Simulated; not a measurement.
Rows from a G0W0 calculation on Ga2Se3 (Cc) (G0W0 on LDA, plane waves, PAW; PAW set soft_1; 4×4×2 mesh, 1024 empty bands, screening to 150 eV, PAW set soft_1 files), in eV. Spin-orbit coupling is left out.

| row | Σx | Σc | Vxc | Z |
| --- | --- | --- | --- | --- |
| A | -18.00 | 1.73 | -15.73 | 0.74 |
| B | -8.48 | -4.11 | -13.04 | 0.77 |
| C | -18.30 | 1.45 | -16.36 | 0.75 |
| D | -17.95 | 1.53 | -15.91 | 0.74 |
| E | -10.75 | -3.59 | -14.86 | 0.77 |
| F | -9.97 | -3.75 | -14.23 | 0.77 |

Which rows are filled states and which are empty ones, and how can one tell?

Filled: A, C and D. Empty: B, E and F. The sign of Σc tells: for a filled state bare exchange, which holds its interaction with itself, lies below Vxc (Σx − Vxc is -1.9 eV or lower here) and screening gives part back as a positive Σc. For an empty state Σx lies above Vxc (+4.1 eV or more) and the Coulomb hole leaves Σc negative.

Cost of the run (G0W0, LDA, Ga2Se3, 10 atoms, k-mesh 4×4×2, cutoff 420 eV, 1024 empty bands, screening cutoff 150 eV, contour deformation): 6.1 min of wall time on 1 × NVIDIA H100 80GB HBM3 (shared by up to 6 runs) with 3 threads of AMD EPYC 7R13 (Zen 3), shared host.

[Runs of the session that timed out or met a known fault of the program may be left out.]

[Cells called generated may have been cut or substituted from an entry of the Crystallography Open Database or the Materials Project.]

[Hosts, paths, dates, database ids (printed as entryN), source tags and the programs' standing remarks are cut or masked in the printed files.]
